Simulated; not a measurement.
# Where Rh_Be puts its levels in the gap of Be3N2 (P6_3/mmc), part 2 of 2

Wanted: the transition levels of a substitutional impurity in Be3N2 (P6_3/mmc), from a cell of 120 host atoms with 1 Be taken out and 1 Rh put in.

Place-levels on PBEsol runs: charge-transition levels and formation energies with image-charge correction and potential alignment at the atomic sites.

So far. Step 3 (Levels against the band edges, PBEsol): Under PBEsol the gap is 3.25 eV, (+2/+1) 0.95, (+1/0) 1.46, (0/−1) 1.87 eV.

## 3. Levels against the band edges, PBEsol (continued)

Limit set by the element alone; other compounds of these elements are not counted. Chemical potentials from the elements' reference states: N 0.00 eV, Be -1.87 eV, Rh 0.00 eV. Formation energies (N-rich), with the Fermi level at the valence top and at the conduction bottom (gap 3.25 eV):

| charge | at valence top (eV) | at conduction bottom (eV) | correction included (eV) |
| --- | --- | --- | --- |
| +2 | 3.63 | 10.12 | 1.33 |
| +1 | 4.58 | 7.82 | 0.51 |
| 0 | 6.04 | 6.04 | 0.00 |
| −1 | 7.91 | 4.66 | -0.24 |

| Fermi level (eV) | lowest formation energy (eV) |
| --- | --- |
| 0.00 | 3.63 |
| 0.29 | 4.22 |
| 0.59 | 4.81 |
| 0.88 | 5.40 |
| 1.18 | 5.76 |
| 1.47 | 6.04 |
| 1.77 | 6.04 |
| 2.07 | 5.84 |
| 2.36 | 5.54 |
| 2.66 | 5.25 |
| 2.95 | 4.95 |
| 3.25 | 4.66 |

## 4. Effect of the sampling

The relaxations' own energies give the levels at their sampling, for comparison.

levels.relax_mesh.yaml

```yaml
host:
  run: host.relax.run
  levels_from: { run: edges.relax.run }
states: [qm1.relax.run, qm1_M2.relax.run, q0_M1.relax.run, q0_M3.relax.run, qp1.relax.run, qp1_M4.relax.run, qp1_M2.relax.run, qp2_M1.relax.run, qp2_M5.relax.run, qp2_M3.relax.run]
chemical_potentials:
  Be:
    energy: -90.352386
    dataset: <sha256 of the dataset>
  Rh:
    energy: -6338.748191
    dataset: <sha256 of the dataset>
```

Launch:

```sh
$ dft place-levels levels.relax_mesh.yaml -- --threads 8 --pin off --max-ram 22609MiB
```

Run time: 0.48 s. Hardware: 8 threads of Arm Neoverse V2, shared host.

Levels between neighbouring charges, in eV above the valence top:

|  | gap (eV) | (+2/+1) | (+1/0) | (0/−1) |
| --- | --- | --- | --- | --- |
| one point at (¼, ¼, ¼) | 3.25 | 0.98 | 1.46 | 1.82 |
| a 2×2×2 shifted mesh | 3.25 | 0.95 | 1.46 | 1.87 |

Going from one point at (¼, ¼, ¼) to a 2×2×2 shifted mesh moves the levels that carry no band-filling term by up to 0.05 eV and formation energies against the elements by up to 0.04 eV.

## 5. Placing the levels, r2SCAN

r2SCAN on the same structure is run to see how far the result rests on the functional, though not on the errors that semilocal functionals share; the sampling changes too, to one point at (¼, ¼, ¼), so differences hold both changes.

qm1.r2scan/input.yaml

```yaml
crystal:
  checkpoint: "../qm1.relax.run"
  host: checkpoint
total_charge: -1
basis:
  ecutwfc: 500
  xc_grid: 2
hamiltonian:
  xc: r2scan
kpoints:
  mp_grid: { grid: [1, 1, 1], shift: [0.25, 0.25, 0.25] }
scf:
  occupations: { method: fermi_dirac, width: 0.01 }
  max_iter: 80
output:
  forces: true
  eigenvalues: true
  charged_corrections:
    epsilon: [4.54, 4.54, 5.47]
    static_epsilon: [11.71, 11.71, 32.82]
    defect_position: [0.5, 0.5, 0.75]
  eigenstates: { localisation: true }
  populations: true
  band_densities: [{ bands: [v1, v1] }, { bands: [c1, c1] }]
  write_density: true
  write_potential: true
  volumetric_format: npy
  elf: true
checkpoint:
  write: "../qm1.r2scan.run"
  compress: false
  write_wavefunctions: false
  write_every: 100000
```

It took 35 s on 8 threads; peak memory 2.2 GiB.

levels.r2scan.yaml

```yaml
host:
  run: host.r2scan.run
  levels_from: { run: edges.r2scan.run }
states: [qm1.r2scan.run, qm1_M2.r2scan.run, q0_M1.r2scan.run, q0_M3.r2scan.run, qp1.r2scan.run, qp1_M4.r2scan.run, qp1_M2.r2scan.run, qp2_M1.r2scan.run, qp2_M5.r2scan.run, qp2_M3.r2scan.run]
geometry_from:
  qm1.r2scan.run: qm1.relax.run
  qm1_M2.r2scan.run: qm1_M2.relax.run
  q0_M1.r2scan.run: q0_M1.relax.run
  q0_M3.r2scan.run: q0_M3.relax.run
  qp1.r2scan.run: qp1.relax.run
  qp1_M4.r2scan.run: qp1_M4.relax.run
  qp1_M2.r2scan.run: qp1_M2.relax.run
  qp2_M1.r2scan.run: qp2_M1.relax.run
  qp2_M5.r2scan.run: qp2_M5.relax.run
  qp2_M3.r2scan.run: qp2_M3.relax.run
  host.r2scan.run: host.relax.run
chemical_potentials:
  Be:
    energy: -93.339207
    dataset: <sha256 of the dataset>
  Rh:
    energy: -6415.276239
    dataset: <sha256 of the dataset>
```

Launch:

```sh
$ dft place-levels levels.r2scan.yaml -- --threads 8 --pin off --max-ram 22609MiB
```

The job ended after 1 s (8 threads).

Under r2SCAN the gap is 4.03 eV, (+2/+1) 1.15, (+1/0) 1.60, (0/−1) 2.40 eV.

## 6. A changed set-up

In this try the input is made faulty on purpose, to show what that does.

A choice is tested by changing it alone.

levels.try1.yaml is levels.point.yaml with these lines changed:

```diff
-epsilon: [4.54, 4.54, 5.47]
-static_epsilon: [11.71, 11.71, 32.82]
+epsilon: 1.0001
+static_epsilon: 1.0001
```

Launch:

```sh
$ dft place-levels levels.try1.yaml -- --threads 8 --pin off --max-ram 22609MiB
```

It took 2 s on 8 threads of Arm Neoverse V2, shared host.

The change: no screening of the image charge.

Levels in eV above the valence top; the changed ones are not the defect's:

|  | gap (eV) | (+2/+1) | (+1/0) | (0/−1) |
| --- | --- | --- | --- | --- |
| changed | 3.25 | -0.08 | 0.13 | 3.22 |
| as set up | 3.25 | 0.95 | 1.46 | 1.87 |

The largest shift is 1.35 eV, band-filling terms included.

## 7. The ladder

Levels between neighbouring charges, in eV above each run's own valence top:

|  | gap (eV) | (+2/+1) | (+1/0) | (0/−1) | CPU time a state at this stage (restarts are quicker than cold starts) |
| --- | --- | --- | --- | --- | --- |
| PBEsol, 2×2×2 shifted mesh | 3.25 | 0.95 | 1.46 | 1.87 | 16 min |
| r2SCAN on PBEsol structures, (¼, ¼, ¼) | 4.03 | 1.15 | 1.60 | 2.40 | 8.2 min |

## 8. Outcome

* gap of the host: 3.25 eV (PBEsol)
* level (plus 2/plus 1): 0.95 eV above the valence top
* level (plus 1/0): 1.46 eV above the valence top
* level (0/minus 1): 1.87 eV above the valence top
* lowest of the charges placed, just above the valence top (0.02 eV): +2
* lowest of the charges placed, just below the conduction bottom (0.02 eV): −1
* lowest formation energy at mid-gap of the charges run, Be-rich: 7.91 eV
* lowest formation energy at mid-gap of the charges run, N-rich: 6.04 eV

What this shows: Of the charges placed (−1, 0, +1 and +2), the lowest changes at 0.95 eV (+2/+1), 1.46 eV (+1/0) and 1.87 eV (0/−1) above the valence top, in a gap of 3.25 eV. Charges above +2 and below −1 were not placed, so these runs say nothing of levels that involve them. States placed: +2 at 1 μB, 3 μB and 5 μB; +1 at 2 μB, 0 μB and 4 μB; 0 at 1 μB and 3 μB; −1 at 0 μB and 2 μB. Other spin states or structures, where not listed, weren't placed. Rh is taken at its element; compounds, which aren't counted here, bound the chemical potentials and would shift these formation energies. Going from one point at (¼, ¼, ¼) to a 2×2×2 shifted mesh moves the levels that carry no band-filling term by up to 0.05 eV and formation energies against the elements by up to 0.04 eV. Limits: PBEsol makes the gap too small and tends to spread out bound carriers; where a gas molecule sets a chemical potential or the host's formation energy, its binding is uncorrected; spin–orbit coupling, which can matter with heavy atoms, is left out; force components of up to 0.13 eV/Å remain in a run at the final settings.

[Logs are printed without paths, hosts, clocks, repeated set-up lines and the standing remarks that a program may print on its own settings, such as how far it seeks lower states.]

[Hosts, paths, dates, database ids (printed as entryN), source tags and the programs' standing remarks are cut or masked in the printed files.]

[Where a table of states has a column of steps, it counts the stored structures, which are thinned; the runs took as many ionic steps or more.]

[A defect's name tells the site on which it was built; relaxed atoms can leave that site.]

[For some hosts the program warned that the k-mesh of the response run may be too coarse for force constants and the static dielectric constant; such warnings are not shown here.]
